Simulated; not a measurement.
# LaB6 (Pm-3m): cost and accuracy of phonon frequencies, part 3 of 3

Aim: how much do the phonons of LaB6 (Pm-3m) hang on the functional and the potentials, and what does each cost?

DFT PBEsol, scalar-relativistic, plane waves, PAW; PAW set soft_1 (the session's first sound run).

So far, highest optical mode at the zone centre (no LO-TO term) (cm⁻¹): step 4 (phonons at this level, cutoff 420 eV, spin none, PBEsol, PAW; PAW set soft_1) 1286; step 6 (LDA, PAW; PAW set soft_1, cell volume -2.3 %) 1304; step 8 (PBE, PAW; PAW set soft_1, cell volume +1.8 %) 1251.

## 10. Phonons at this level, cutoff 420 eV, spin none (run 4)

Level of this step: DFT PBE+D3(BJ), scalar-relativistic, plane waves, PAW; PAW set soft_1.

Phonons at this level's own cell.

The input, input.yaml:

```yaml
crystal:
  lattice:
    - [4.1228527167, 0.0, 0.0]
    - [0.0, 4.1228527167, 0.0]
    - [0.0, 0.0, 4.1228527167]
  atoms:
    - { symbol: La, position: [0.0, 0.0, 0.0] }
    - { symbol: B, position: [0.1995010822, 0.5, 0.5] }
    - { symbol: B, position: [0.5, 0.1995010822, 0.5] }
    - { symbol: B, position: [0.8004989178, 0.5, 0.5] }
    - { symbol: B, position: [0.5, 0.8004989178, 0.5] }
    - { symbol: B, position: [0.5, 0.5, 0.1995010822] }
    - { symbol: B, position: [0.5, 0.5, 0.8004989178] }
kpoints:
  mp_grid: { grid: [8, 8, 8] }
hamiltonian:
  xc: pbe
  dispersion: d3bj
  pseudopotentials: { kind: paw, paw: { folder: soft_1 } }
scf:
  occupations: { method: methfessel_paxton, width: 0.2 }
output:
  eigenvalues: true
phonons:
  method: dfpt
```

Run with:

```bash
$ dft run input.yaml --threads 4 --pin off --max-ram 16384MiB --backend cpu --events-out ev --progress --plain --runs-dir out
```

Numbers of over 12 decimals in the logs are rounded to 6 here.

Output:

```text
[...]
Crystal: 7 atoms, lattice volume = 70.080 Å³
Basis set: ecut = 420 eV, 1357 PW (Γ), exchange–correlation on 60×60×60 points (8 copies of the dense FFT grid, shifted against one another)
Bands: 22, of which v1, the nominal top of the filled ones, is band 15 counted from 1 (14 counted from 0)
Symmetry: 48 space group operations
k-points: 125 of 512 (irreducible under 4 space group operations, time reversal used)
[...]
ASR residual: 5.577e-6 → 0.000e0 eV/Å²; symmetrization residual: 1.706e-7 eV/Å²
  pairwise dispersion correction: d3bj (s6 = 1.0, s8 = 0.7875, a1 = 0.4289, a2_bohr = 4.4407), with the weights of each atom's references fixed at the reference crystal's, and the forces and stress that the weights' published response gives there kept as a pressure on the atom's counted neighbours (hamiltonian.dispersion)
  ASR residual per site (eV/Å²): 2.39e-6 5.58e-6 5.58e-6 5.58e-6 5.58e-6 5.58e-6 5.58e-6
[...]
[key lines of the parts left out:]
SCF converged after 11 iterations
Free energy (F): -7191.557799 eV
Fermi energy:    12.309302 eV
```

The job ended after 24 s (4 threads of Arm Neoverse V1, shared host; peak memory 1.1 GiB; 92 s of CPU time).

Patterns of degenerate modes are one choice out of their space. Modes at Γ, with each element's share of the kinetic energy:

| mode | frequency (cm⁻¹) | symmetry | La % | B % |
| --- | --- | --- | --- | --- |
| 1 | 0.0 | acoustic | 68 | 32 |
| 2 | 0.0 | acoustic | 68 | 32 |
| 3 | 0.0 | acoustic | 68 | 32 |
| 4 | 192.2 | T1u | 32 | 68 |
| 5 | 192.2 | T1u | 32 | 68 |
| 6 | 192.2 | T1u | 32 | 68 |
| 7 | 518.2 | T2u | 0 | 100 |
| 8 | 518.2 | T2u | 0 | 100 |
| 9 | 518.2 | T2u | 0 | 100 |
| 10 | 569.9 | T1g | 0 | 100 |
| 11 | 569.9 | T1g | 0 | 100 |
| 12 | 569.9 | T1g | 0 | 100 |
| 13 | 705.0 | T2g | 0 | 100 |
| 14 | 705.0 | T2g | 0 | 100 |
| 15 | 705.0 | T2g | 0 | 100 |
| 16 | 864.4 | T1u | 0 | 100 |
| 17 | 864.4 | T1u | 0 | 100 |
| 18 | 864.4 | T1u | 0 | 100 |
| 19 | 1143.5 | Eg | 0 | 100 |
| 20 | 1143.5 | Eg | 0 | 100 |
| 21 | 1292.5 | A1g | 0 | 100 |

The highest optical mode at the zone centre (no LO-TO term) is 1292.5 cm⁻¹, +6.7 cm⁻¹ against the base run, at a volume -0.5 % from the base. Acoustic zeros apart, the lowest mode solved is real, 192 cm⁻¹.

## 11. Relaxation at the next level, cutoff 500 eV, spin none

The meta-GGA r2SCAN uses the kinetic energy density and often gives cells nearer experiment than a GGA. The cell is relaxed at this level first, starting from the base cell; the level goes from PBEsol, PAW; PAW set soft_1 to r2SCAN, PAW; PAW set soft_1, with a cutoff of 500 eV.

This step: DFT r2SCAN, scalar-relativistic, plane waves, PAW; PAW set soft_1.

The input, input.yaml:

```yaml
crystal:
  lattice:
    - [4.129469764, 0.0, 0.0]
    - [0.0, 4.129469764, 0.0]
    - [0.0, 0.0, 4.129469764]
  atoms:
    - { symbol: La, position: [0.0, 0.0, 0.0] }
    - { symbol: B, position: [0.1996567883, 0.5, 0.5] }
    - { symbol: B, position: [0.5, 0.1996567883, 0.5] }
    - { symbol: B, position: [0.8003432117, 0.5, 0.5] }
    - { symbol: B, position: [0.5, 0.8003432117, 0.5] }
    - { symbol: B, position: [0.5, 0.5, 0.1996567883] }
    - { symbol: B, position: [0.5, 0.5, 0.8003432117] }
kpoints:
  mp_grid: { grid: [8, 8, 8] }
hamiltonian:
  xc: r2scan
  pseudopotentials: { kind: paw, paw: { folder: soft_1 } }
scf:
  occupations: { method: methfessel_paxton, width: 0.2 }
output:
  forces: true
  stress: true
  eigenvalues: true
  write_density: true
  write_potential: true
  elf: true
  volumetric_format: npy
relax:
  adjacent_minimum: "off"
  f_tol: 0.001
  max_steps: 60
  cell: { stress_tol: 0.01 }
```

Output:

```text
[...]
Crystal: 7 atoms, lattice volume = 70.418 Å³
Basis set: ecut = 500 eV, 1791 PW (Γ), exchange–correlation on 128×128×128 points (64 copies of the dense FFT grid, shifted against one another)
Bands: 22, of which v1, the nominal top of the filled ones, is band 15 counted from 1 (14 counted from 0)
Symmetry: 48 space group operations
[...]
k-points: 35 of 512
[...]
- [4.151911, 0, 0]
    - [0, 4.151911, 0]
    - [0, 0, 4.151911]
  atoms:
    - { symbol: La, position: [0, 0, 0] }
    - { symbol: B, position: [0.200026, 0.500000, 0.500000] }
    - { symbol: B, position: [0.500000, 0.200026, 0.500000] }
    - { symbol: B, position: [0.799974, 0.500000, 0.500000] }
    - { symbol: B, position: [0.500000, 0.799974, 0.500000] }
    - { symbol: B, position: [0.500000, 0.500000, 0.200026] }
    - { symbol: B, position: [0.500000, 0.500000, 0.799974] }
[key lines of the parts left out:]
SCF converged after 4 iterations
Free energy (F): -7208.596191 eV
Fermi energy:    12.242591 eV
P = ⅓ Tr σ = -0.0009 GPa (-0.009 kbar)
```

Run time: 16 s. Hardware: 4 threads; peak memory 0.56 GiB; 59 s of CPU time.

Step by step:

| step | energy less that of the first step (eV) | largest force component (eV/Å) | pressure (GPa) | volume (Å³) |
| --- | --- | --- | --- | --- |
| 1 | 0.0000 | 0.0399 | 2.98 | 70.42 |
| 2 | -0.0101 | 0.0383 | 0.68 | 71.32 |
| 3 | -0.0106 | 0.0258 | 0.07 | 71.55 |
| 4 | -0.0107 | 0.0056 | -0.01 | 71.57 |
| 5 | -0.0107 | 0.0001 | 0.00 | 71.57 |
| 6* | -0.0108 | 0.0000 | 0.00 | 71.57 |

Relaxation steps marked * repeat the geometry before them on a plane-wave basis chosen anew for their cell, so energy and pressure can jump there.

The run keeps the 48 symmetry operations that it works with, so distortions that break them were not tested.

| conventional cell, symmetrised | before | after | change |
| --- | --- | --- | --- |
| a (Å) | 4.129 | 4.152 | +0.5 % |
| b (Å) | 4.129 | 4.152 | +0.5 % |
| c (Å) | 4.129 | 4.152 | +0.5 % |
| volume (Å³/atom) | 10.06 | 10.22 | +1.6 % |

The volume is 10.22 Å³/atom, +1.6 % against the base level.

The cell grew by 1.6 % in volume.

## 12. Phonons at this level, cutoff 500 eV, spin none

Phonons at this level's own cell.

input.yaml, the sections that differ from step 11:

```yaml
crystal:
  lattice:
    - [4.1519109546, 0.0, 0.0]
    - [0.0, 4.1519109546, 0.0]
    - [0.0, 0.0, 4.1519109546]
  atoms:
    - { symbol: La, position: [0.0, 0.0, 0.0] }
    - { symbol: B, position: [0.2000259369, 0.5, 0.5] }
    - { symbol: B, position: [0.5, 0.2000259369, 0.5] }
    - { symbol: B, position: [0.7999740631, 0.5, 0.5] }
    - { symbol: B, position: [0.5, 0.7999740631, 0.5] }
    - { symbol: B, position: [0.5, 0.5, 0.2000259369] }
    - { symbol: B, position: [0.5, 0.5, 0.7999740631] }
output:
  eigenvalues: true
phonons:
  method: dfpt
# kpoints, hamiltonian, scf: as in step 11
# relax: removed
```

Output:

```text
[...]
Crystal: 7 atoms, lattice volume = 71.572 Å³
Basis set: ecut = 500 eV, 1839 PW (Γ), exchange–correlation on 160×160×160 points (125 copies of the dense FFT grid, shifted against one another)
Bands: 22, of which v1, the nominal top of the filled ones, is band 15 counted from 1 (14 counted from 0)
Symmetry: 48 space group operations
k-points: 170 of 512 (irreducible under 2 space group operations, time reversal used)
[...]
k-point 2: bands = [... 11 lower, 9.1528, 9.1528, 10.4590, 10.7776, 13.6645, 13.6645, 14.0105, 14.3821, ... 3 higher]
  k-point 169: bands = [... 11 lower, 9.7150, 9.7150, 9.7150, 13.8834, 14.2072, 14.2072, 14.2072, 14.2305, ... 3 higher]
[...]
ASR residual: 8.983e-5 → 0.000e0 eV/Å²; symmetrization residual: 1.299e-6 eV/Å²
  ASR residual per site (eV/Å²): 5.48e-5 8.98e-5 8.98e-5 8.98e-5 8.98e-5 8.98e-5 8.98e-5
[...]
[key lines of the parts left out:]
SCF converged after 10 iterations
Free energy (F): -7208.596190 eV
Fermi energy:    12.242590 eV
```

It took 1.7 min on 4 threads; peak memory 2.2 GiB.

The highest optical mode at the zone centre (no LO-TO term) is 1256.5 cm⁻¹, -29.3 cm⁻¹ against the base run, at a volume +1.6 % from the base. Acoustic zeros apart, the lowest mode solved is real, 191 cm⁻¹.

## 13. Relaxation at the next level, cutoff 420 eV, spin spin-orbit

PBE is the common GGA; it tends to give cells a little large. Spin-orbit coupling is switched on, since it can soften modes where heavy elements set the states near the gap or the Fermi level. The cell is relaxed at this level first, starting from the base cell; the level goes from PBEsol, PAW; PAW set soft_1 to PBE+SOC, PAW; PAW set soft_1. More than one thing changes, so a shift can't be laid on one alone.

This step: DFT PBE, spin-orbit coupling, plane waves, PAW; PAW set soft_1.

The input, input.yaml:

```yaml
crystal:
  lattice:
    - [4.129469764, 0.0, 0.0]
    - [0.0, 4.129469764, 0.0]
    - [0.0, 0.0, 4.129469764]
  atoms:
    - { symbol: La, position: [0.0, 0.0, 0.0] }
    - { symbol: B, position: [0.1996567883, 0.5, 0.5] }
    - { symbol: B, position: [0.5, 0.1996567883, 0.5] }
    - { symbol: B, position: [0.8003432117, 0.5, 0.5] }
    - { symbol: B, position: [0.5, 0.8003432117, 0.5] }
    - { symbol: B, position: [0.5, 0.5, 0.1996567883] }
    - { symbol: B, position: [0.5, 0.5, 0.8003432117] }
kpoints:
  mp_grid: { grid: [8, 8, 8] }
hamiltonian:
  xc: pbe
  pseudopotentials: { kind: paw_fr, paw: { folder: soft_1 } }
scf:
  occupations: { method: methfessel_paxton, width: 0.2 }
output:
  forces: true
  stress: true
  eigenvalues: true
magnetization:
  noncollinear: true
  spin_orbit: true
relax:
  adjacent_minimum: "off"
  f_tol: 0.001
  max_steps: 60
  cell: { stress_tol: 0.01 }
```

Output:

```text
[...]
non-collinear run that drives no moment, with spin-orbit: no starting moment large enough to seed its density (crystal.atoms[].spin), no starting occupations that ask for one, no magnetisation constraint and no magnetic field, so the semilocal B_xc is pinned to zero
Crystal: 7 atoms, lattice volume = 70.418 Å³
[...]
cell:  # Å, volume = 71.7016 Å³
    - [4.154413, 0, 0]
    - [0, 4.154413, 0]
    - [0, 0, 4.154413]
  atoms:
    - { symbol: La, position: [0, 0, 0] }
    - { symbol: B, position: [0.199820, 0.5, 0.5] }
    - { symbol: B, position: [0.5, 0.199820, 0.5] }
    - { symbol: B, position: [0.800180, 0.5, 0.5] }
    - { symbol: B, position: [0.5, 0.800180, 0.5] }
    - { symbol: B, position: [0.5, 0.5, 0.199820] }
    - { symbol: B, position: [0.5, 0.5, 0.800180] }
[key lines of the parts left out:]
SCF converged after 7 iterations
Magnetization: |M| = 0.0000 μB,  M = (+0.0000, +0.0000, +0.0000) μB
Free energy (F): -7195.031788 eV
Fermi energy:    12.013655 eV
P = ⅓ Tr σ = 0.0001 GPa (0.001 kbar)
```

Run time: 63 s. Hardware: 4 threads; peak memory 0.75 GiB; 4.1 min of CPU time.

The volume is 10.24 Å³/atom, +1.8 % against the base level.

## 14. Phonons at this level, cutoff 420 eV, spin spin-orbit

Phonons at this level's own cell.

input.yaml, the sections that differ from step 13:

```yaml
crystal:
  lattice:
    - [4.1544134258, 0.0, 0.0]
    - [0.0, 4.1544134258, 0.0]
    - [0.0, 0.0, 4.1544134258]
  atoms:
    - { symbol: La, position: [0.0, 0.0, 0.0] }
    - { symbol: B, position: [0.1998202224, 0.5, 0.5] }
    - { symbol: B, position: [0.5, 0.1998202224, 0.5] }
    - { symbol: B, position: [0.8001797776, 0.5, 0.5] }
    - { symbol: B, position: [0.5, 0.8001797776, 0.5] }
    - { symbol: B, position: [0.5, 0.5, 0.1998202224] }
    - { symbol: B, position: [0.5, 0.5, 0.8001797776] }
output:
  eigenvalues: true
phonons:
  method: dfpt
# kpoints, hamiltonian, scf, magnetization: as in step 13
# relax: removed
```

Output:

```text
[...]
Crystal: 7 atoms, lattice volume = 71.702 Å³
Basis set: ecut = 420 eV, 1365 PW (Γ), exchange–correlation on 60×60×60 points (8 copies of the dense FFT grid, shifted against one another)
Bands: 44, of which v1, the nominal top of the filled ones, is band 29 counted from 1 (28 counted from 0)
Symmetry: 48 space group operations + 48 with time reversal
[...]
k-point 2: bands = [... 25 lower, 9.1939, 10.3901, 10.3901, 10.6224, 10.6224, 13.3094, 13.3094, 13.3441, ... 11 higher]
  k-point 124: bands = [... 25 lower, 9.6781, 9.6809, 9.6809, 13.4775, 13.4775, 13.6701, 13.6701, 13.6701, ... 11 higher]
[...]
ASR residual: 6.877e-6 → 0.000e0 eV/Å²; symmetrization residual: 2.433e-7 eV/Å²
  ASR residual per site (eV/Å²): 5.00e-6 6.88e-6 6.88e-6 6.88e-6 6.88e-6 6.88e-6 6.88e-6
[...]
[key lines of the parts left out:]
SCF converged after 11 iterations
Magnetization: |M| = 0.0000 μB,  M = (+0.0000, +0.0000, +0.0000) μB
Free energy (F): -7195.031788 eV
Fermi energy:    12.013655 eV
```

It took 2.6 min on 4 threads; peak memory 3.1 GiB.

Patterns of degenerate modes are one choice out of their space. The modes at Γ (shares of kinetic energy by element, %):

| mode | frequency (cm⁻¹) | symmetry | La % | B % |
| --- | --- | --- | --- | --- |
| 1 | 0.0 | acoustic | 68 | 32 |
| 2 | 0.0 | acoustic | 68 | 32 |
| 3 | 0.0 | acoustic | 68 | 32 |
| 4 | 181.8 | T1u | 32 | 68 |
| 5 | 181.8 | T1u | 32 | 68 |
| 6 | 181.8 | T1u | 32 | 68 |
| 7 | 504.4 | T2u | 0 | 100 |
| 8 | 504.4 | T2u | 0 | 100 |
| 9 | 504.4 | T2u | 0 | 100 |
| 10 | 569.5 | T1g | 0 | 100 |
| 11 | 569.5 | T1g | 0 | 100 |
| 12 | 569.5 | T1g | 0 | 100 |
| 13 | 688.2 | T2g | 0 | 100 |
| 14 | 688.2 | T2g | 0 | 100 |
| 15 | 688.2 | T2g | 0 | 100 |
| 16 | 843.5 | T1u | 0 | 100 |
| 17 | 843.5 | T1u | 0 | 100 |
| 18 | 843.5 | T1u | 0 | 100 |
| 19 | 1109.1 | Eg | 0 | 100 |
| 20 | 1109.1 | Eg | 0 | 100 |
| 21 | 1251.0 | A1g | 0 | 100 |

The highest optical mode at the zone centre (no LO-TO term) is 1251.0 cm⁻¹, -34.8 cm⁻¹ against the base run, at a volume +1.8 % from the base. Acoustic zeros apart, the lowest mode solved is real, 182 cm⁻¹.

## 15. The series together

Times are for 4 threads of Arm Neoverse V1, shared host. Results by setting:

| no. | level | highest optical mode at the zone centre (no LO-TO term) (cm⁻¹) | volume per atom (Å³) | lowest optical zone-centre mode (cm⁻¹) | time | memory (GiB) |
| --- | --- | --- | --- | --- | --- | --- |
| 1 | PBEsol, PAW; PAW set soft_1 | 1286 | 10.06 | 186.8 | 24 s | 1.1 |
| 2 | LDA, PAW; PAW set soft_1 | 1304 | 9.830 | 194.2 | 24 s | 1.0 |
| 3 | PBE, PAW; PAW set soft_1 | 1251 | 10.24 | 181.9 | 24 s | 1.1 |
| 4 | PBE+D3(BJ), PAW; PAW set soft_1 | 1293 | 10.01 | 192.2 | 24 s | 1.1 |
| 5 | r2SCAN, PAW; PAW set soft_1 | 1256 | 10.22 | 191.5 | 1.7 min | 2.2 |
| 6 | PBE+SOC, PAW; PAW set soft_1 | 1251 | 10.24 | 181.8 | 2.6 min | 3.1 |

## 16. The ladder

All rungs together, with their cost.

Cost is the CPU time of the rung's last relaxation and its phonon run. Ladder, by row:

| level | volume (Å³/atom) | gap on mesh (eV) | highest optical mode at Γ (cm⁻¹) | lowest solved mode, acoustic zeros apart (cm⁻¹) | highest frequency (cm⁻¹) | zero-point energy (eV/cell) | mean ε∞ | core-minutes |
| --- | --- | --- | --- | --- | --- | --- | --- | --- |
| PBEsol, PAW; PAW set soft_1 | 10.06 | 0 | 1286 | 186.8 | – | – | – | 1.8 |
| LDA, PAW; PAW set soft_1 | 9.83 | 0 | 1304 | 194.2 | – | – | – | 2 |
| PBE, PAW; PAW set soft_1 | 10.24 | 0 | 1251 | 181.9 | – | – | – | 2.1 |
| PBE+D3(BJ), PAW; PAW set soft_1 | 10.01 | 0 | 1292 | 192.2 | – | – | – | 1.9 |
| r2SCAN, PAW; PAW set soft_1 | 10.22 | 0 | 1256 | 191.5 | – | – | – | 7.6 |
| PBE+SOC, PAW; PAW set soft_1 | 10.24 | 0 | 1251 | 181.8 | – | – | – | 14.4 |

## 17. Results

```json
{
 "highest optical mode at the zone centre (no LO-TO term), PBEsol, PAW; PAW set soft_1": "1286 cm⁻¹",
 "highest optical mode at the zone centre (no LO-TO term), LDA, PAW; PAW set soft_1": "1304 cm⁻¹",
 "highest optical mode at the zone centre (no LO-TO term), PBE, PAW; PAW set soft_1": "1251 cm⁻¹",
 "highest optical mode at the zone centre (no LO-TO term), PBE+D3(BJ), PAW; PAW set soft_1": "1293 cm⁻¹",
 "highest optical mode at the zone centre (no LO-TO term), r2SCAN, PAW; PAW set soft_1": "1256 cm⁻¹",
 "highest optical mode at the zone centre (no LO-TO term), PBE+SOC, PAW; PAW set soft_1": "1251 cm⁻¹"
}
```

What this shows: By the CPU time of the phonon run, the cheapest rung within 2 % of the dearest one (PBE+SOC, PAW; PAW set soft_1, 1251 cm⁻¹) in this frequency is PBE, PAW; PAW set soft_1 (1251 cm⁻¹). Cost alone does not say which rung is right; that takes a measurement or a higher method. Across the rungs the highest optical mode at the zone centre (no LO-TO term) spans 1251 cm⁻¹ (PBE+SOC, PAW; PAW set soft_1) to 1304 cm⁻¹ (LDA, PAW; PAW set soft_1), a spread of 4.1 % of the base value, while the cell spans 9.83 (LDA, PAW; PAW set soft_1) to 10.24 Å³/atom (PBE, PAW; PAW set soft_1). The phonon runs cost from 88 s (LDA, PAW; PAW set soft_1) to 10 min (PBE+SOC, PAW; PAW set soft_1) of CPU time. The lowest optical mode at Γ spans 182 cm⁻¹ (PBE+SOC, PAW; PAW set soft_1) to 194 cm⁻¹ (LDA, PAW; PAW set soft_1). With no gap, or one that is small against the smearing, the frequencies hang on the k mesh and the smearing, most of all near Kohn anomalies. The phonon runs are without spin polarisation, although the cell has an odd electron count. The PAW files were made for PBE and serve the other functionals too. In the phonons the program treats the change of the C6 weights of the dispersion term with coordination only in part. These are harmonic frequencies at zero temperature: anharmonic shifts, linewidths and thermal expansion are left out.

[Logs are printed without paths, hosts, clocks, repeated set-up lines and the standing remarks that a program may print on its own settings, such as how far it seeks lower states.]

[Hosts, paths, dates, database ids (printed as entryN), source tags and the programs' standing remarks are cut or masked in the printed files.]
